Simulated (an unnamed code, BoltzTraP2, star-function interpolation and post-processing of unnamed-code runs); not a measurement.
# Ellipsoidal valleys and the low-field Hall coefficient of n-type 3C-SiC

A Hall measurement is commonly turned into a carrier density by setting |R_H| = 1/(ne). That relation belongs to a spherical band with a single relaxation time. In zinc-blende silicon carbide, 3C-SiC, the electrons sit in elongated valleys at the X points, so even a perfect measurement gives a biased density. We ask how large the bias is for a hot, heavily doped crystal.

## One ellipsoid in a weak magnetic field

Let F be the electric field and let B lie along principal axis 3 of a valley holding n_v electrons per volume. The steady Drude equation for charge −e is

mᵢvᵢ/τ = −e(F + v × B)ᵢ

Its components across the field are

v₁ = −(eτ/m₁)(F₁ + v₂B)

v₂ = −(eτ/m₂)(F₂ − v₁B)

For μB ≪ 1, where μ is the mobility, the velocities on the right may be replaced by their values at B = 0. With j = −n_v e v this gives

j₁ = (n_v e²τ/m₁)F₁ − (n_v e³τ²/(m₁m₂))B F₂

j₂ = (n_v e²τ/m₂)F₂ + (n_v e³τ²/(m₁m₂))B F₁

## Sum over the valleys

The valleys are ellipsoids of revolution with their long axes along x, y and z. Opposite X points differ by a reciprocal lattice vector, so there are three whole valleys, each with n_v = n/3. Along x the inverse mass is 1/m_l in one valley and 1/m_t in two:

σ₀ = (ne²τ/3)(1/m_l + 2/m_t) = ne²τ⟨1/m⟩

With B along z, the product 1/(m_x m_y) is 1/(m_l m_t) in two valleys and 1/m_t² in the third:

σ_H = (ne³τ²/3)(2/(m_l m_t) + 1/m_t²) = ne³τ²⟨1/mᵢmⱼ⟩

No current flows along y, so F_y = −(σ_H/σ₀)B F_x, while j_x = σ₀F_x to first order in B. Hence

R_H = F_y/(j_x B) = −σ_H/σ₀²

A constant τ cancels. Multiplying numerator and denominator by m_l² and writing K = m_l/m_t, we obtain

|R_H| = r_a/(ne)

r_a = 3K(K + 2)/(2K + 1)² = 1 − [(K − 1)/(2K + 1)]²

The second form shows that r_a is one for a sphere and smaller for any ellipsoid. It tends to 3/4 for very long valleys and to zero for very flat ones.

## A relaxation time that depends on energy

For τ(E) we need the Boltzmann equation, linear in F:

−(e/ħ)(F + v × B)·∇ₖf = −δf/τ(E)

We try δf = (−f₀′) Σᵢ ħkᵢcᵢ(E). The magnetic term gives zero on any function of E and (v × B)ᵢ on kᵢ. With ħkᵢ = mᵢvᵢ, the equation becomes

mᵢcᵢ/τ(E) = −e(F + c × B)ᵢ

Each energy shell therefore obeys the Drude equation with its own τ. The current is

jᵢ = −(e/4π³) ∫ (−f₀′) vᵢħkᵢcᵢ d³k = −n_v e⟨cᵢ⟩

The normalisation follows from (−f₀′)ħvᵢ = −∂f₀/∂kᵢ and integration by parts. On a shell vᵢħkᵢ averages to 2E/3, and the density of states goes as E^{1/2}. For non-degenerate carriers the energy average is then

⟨A⟩ = ∫ A E^{3/2} e^{−E/k_BT} dE / ∫ E^{3/2} e^{−E/k_BT} dE

Since σ₀ carries ⟨τ⟩ and σ_H carries ⟨τ²⟩, the full Hall factor is

r = r_τ r_a, with r_τ = ⟨τ²⟩/⟨τ⟩² ≥ 1

For τ = aE^{−1/2}, as for acoustic phonons, the integrals are gamma functions:

⟨τ²⟩ = (a²/k_BT) Γ(3/2)/Γ(5/2) = (2/3) a²/k_BT

⟨τ⟩² = (a²/k_BT) [Γ(2)/Γ(5/2)]² = (16/9π) a²/k_BT

r_τ = 3π/8

## The numbers for 3C-SiC

The masses come from an LDA band calculation. The starting structure was taken from the Crystallography Open Database and relaxed with the same functional.

| quantity | symbol | value | unit | origin |
| --- | --- | --- | --- | --- |
| temperature | T | 900 | K | chosen condition |
| electron density | n | 1.00×10¹⁹ | cm⁻³ | chosen condition |
| longitudinal mass of the conduction valley at the X point | m_l | 0.676 | m₀ | computed [1] |
| transverse mass (twofold) of the conduction valley at the X point | m_t | 0.226 | m₀ | computed [1] |
| number of equivalent valleys | g | 3 | – | computed [1] |
| non-parabolicity α of E(1 + αE) = ħ²k²/2m, from the computed band at two small steps from the extremum, mean over the light directions, conduction valley (context) | α | 0.26 | 1/eV | computed [1] |
| fundamental gap, indirect, from the Γ point to the X point (context) | E_g | 1.30 | eV | computed [1] |
| measured gap of the crystal, as context (indirect gap) | E_g^exp | 2.4 | eV | measured [2] |

[1] Computed: unnamed code, DFT LDA, scalar-relativistic, plane waves, PAW.

[2] Measured: "Insight into the structural, elastic and electronic properties of a new orthorhombic 6O-SiC polytype" (2020, PubMed Central 7200658); literature value; measurement temperature and method not stated.

Constants: e = 1.6022×10⁻¹⁹ C.

The mass anisotropy is

K = m_l/m_t = 0.676/0.226 = 2.991

and the anisotropy factor follows:

r_a = 3 × 2.991 × (2.991 + 2)/(2 × 2.991 + 1)² = 0.9187

The valley averages provide a check:

⟨1/m⟩ = (1/0.676 + 2/0.226)/3 = 3.443 m₀⁻¹

⟨1/mᵢmⱼ⟩ = [2/(0.676 × 0.226) + 1/0.226²]/3 = 10.89 m₀⁻²

⟨1/mᵢmⱼ⟩/⟨1/m⟩² = 10.89/3.443² = 0.9187

The first average also gives the conductivity mass at the band edge:

m_c = 1/⟨1/m⟩ = 1/3.443 = 0.290 m₀

The isotropic Hall coefficient is

R₀ = 1/(ne) = 1/(1.00×10¹⁹ cm⁻³ × 1.6022×10⁻¹⁹ C) = 0.6241 cm³/C

and the ellipsoids reduce it to

|R_H| = r_a R₀ = 0.9187 × 0.6241 = 0.573 cm³/C

An experimenter who ignores the valley shape would report

n_H = 1/(e|R_H|) = n/r_a = 1.00×10¹⁹/0.9187 = 1.09×10¹⁹ cm⁻³

At constant τ, then, the Hall coefficient lies about 8 % below 1/(ne), and the density read from it is about 9 % too high.

If instead τ ∝ E^{−1/2}, the Hall factor is

r = (3π/8) × 0.9187 = 1.08

The bias changes sign: the density read is now about 8 % too low. The non-degenerate limit is reasonable here, because the effective density of states of the three valleys at 900 K is, roughly, several times n.

| step | symbol | value | unit |
| --- | --- | --- | --- |
| mass anisotropy | K | 2.991 | – |
| mean inverse mass | ⟨1/m⟩ | 3.443 | 1/m₀ |
| mean product of inverse masses across the field | ⟨1/m_im_j⟩ | 10.89 | 1/m₀² |
| anisotropy factor | r_a | 0.9187 | – |
| one-band isotropic value 1/(ne) | R_0 | 0.6241 | cm³/C |
| size of the Hall coefficient at constant τ | ∣R_H∣ | 0.573 | cm³/C |
| density that 1/(e∣R_H∣) would report | n_H | 1.09×10¹⁹ | cm⁻³ |
| Hall factor if τ ∝ E^{−1/2} (non-degenerate limit) | r | 1.08 | – |
| conductivity mass at the band edge | m_c | 0.290 | m₀ |

## Against the full bands

The reference solves the Boltzmann equation at constant τ with interpolated LDA bands. It tests the ellipsoid model, but neither the functional nor r_τ.

| quantity | model | reference value | unit | model less reference |
| --- | --- | --- | --- | --- |
| conductivity mass, band edge against ne²τ/σ of the full bands | 0.290 | 0.318 (a) | m₀ | −0.028 (−8.8 %) |
| ∣R_H∣, ellipsoid formula | 0.573 | 0.577 (a) | cm³/C | −0.0040 (−0.7 %) |
| ∣R_H∣, isotropic value 1/(ne) | 0.6241 | 0.577 (a) | cm³/C | +0.047 (+8.2 %) |

(a) Full calculation: star-function interpolation and post-processing of unnamed-code runs, DFT LDA, scalar-relativistic, plane waves, PAW.

The ellipsoid formula removes nearly all of the error of 1/(ne), although the conductivity mass is 8.8 % too small. Non-parabolicity acts in the right direction on both quantities. A rough model with one α for all directions shows how. From E(1 + αE) = Σᵢ ħ²kᵢ²/2mᵢ we have

ħkᵢ = mᵢ(1 + 2αE)vᵢ

so in the shell equation τ is replaced by τ/(1 + 2αE). The energy average has mean (5/2)k_BT and variance (5/2)(k_BT)². To leading order, therefore,

m_c → m_c(1 + 5αk_BT)

|R_H| → |R_H|[1 + 10(αk_BT)²]

With α = 0.26 eV⁻¹ and k_BT ≈ 0.08 eV, αk_BT is about 0.02. The mass rises by about a tenth, which is the size of its miss. In the Hall coefficient the first-order change cancels in this model, and the remaining rise of about 0.4 % is roughly half of the 0.7 % miss. The model is too simple in one respect: the computed band stays nearly parabolic along the valley axis and flattens only across it. The transverse mass therefore grows with energy while the longitudinal one hardly changes, so K falls, and this too raises |R_H|.

## How far the result carries over to a real crystal

The LDA gap of 1.30 eV is far below the measured 2.4 eV, but this indirect gap between Γ and X does not itself set the masses at X. A common error in both masses would cancel in any case. Only K matters, and weakly: near K = 3, r_a varies about as K^{−0.1}, so a 10 % error in the mass ratio shifts the Hall coefficient by about 1 %.

Scattering is the larger uncertainty, as the change of sign between the two choices of τ shows. The valley shape alone is therefore not a safe correction to a measured density.

The next calculation should obtain the relaxation times from phonon and ionised-impurity scattering in these bands. In parabolic valleys any spread of τ with energy raises |R_H| and lowers the density read from it. Anisotropic scattering would replace K by the ratio of m/τ along and across the valley axis: a shorter τ along the axis lowers |R_H|, a longer one raises it as long as that ratio stays above one.

Wall times in the study that this comes from, which may hold more runs than are used here (LDA, SiC, 2 atoms), all on 2 threads of Arm Neoverse V2, shared host:

| program | run | k-mesh | cutoff | dense mesh | runs | wall time |
| --- | --- | --- | --- | --- | --- | --- |
| unnamed code | cell relaxation | 10×10×10 | 420 eV | – | 2 | 1.1 to 3.8 s each |
| unnamed code | SCF, dense-mesh levels and bands, from a saved state | 10×10×10 | 420 eV | 24×24×24 | 1 | 3.6 s |
| unnamed code | SCF and states at listed k-points, from a saved state | 10×10×10 | 420 eV | – | 1 | 1.4 s |
| BoltzTraP2 | BoltzTraP2 interpolation and integration | – | – | 24×24×24 | 1 | 6.4 s |
| unnamed code | relaxation of atoms and states at listed k-points | 8×8×8 | 420 eV | – | 2 | 3 s each |
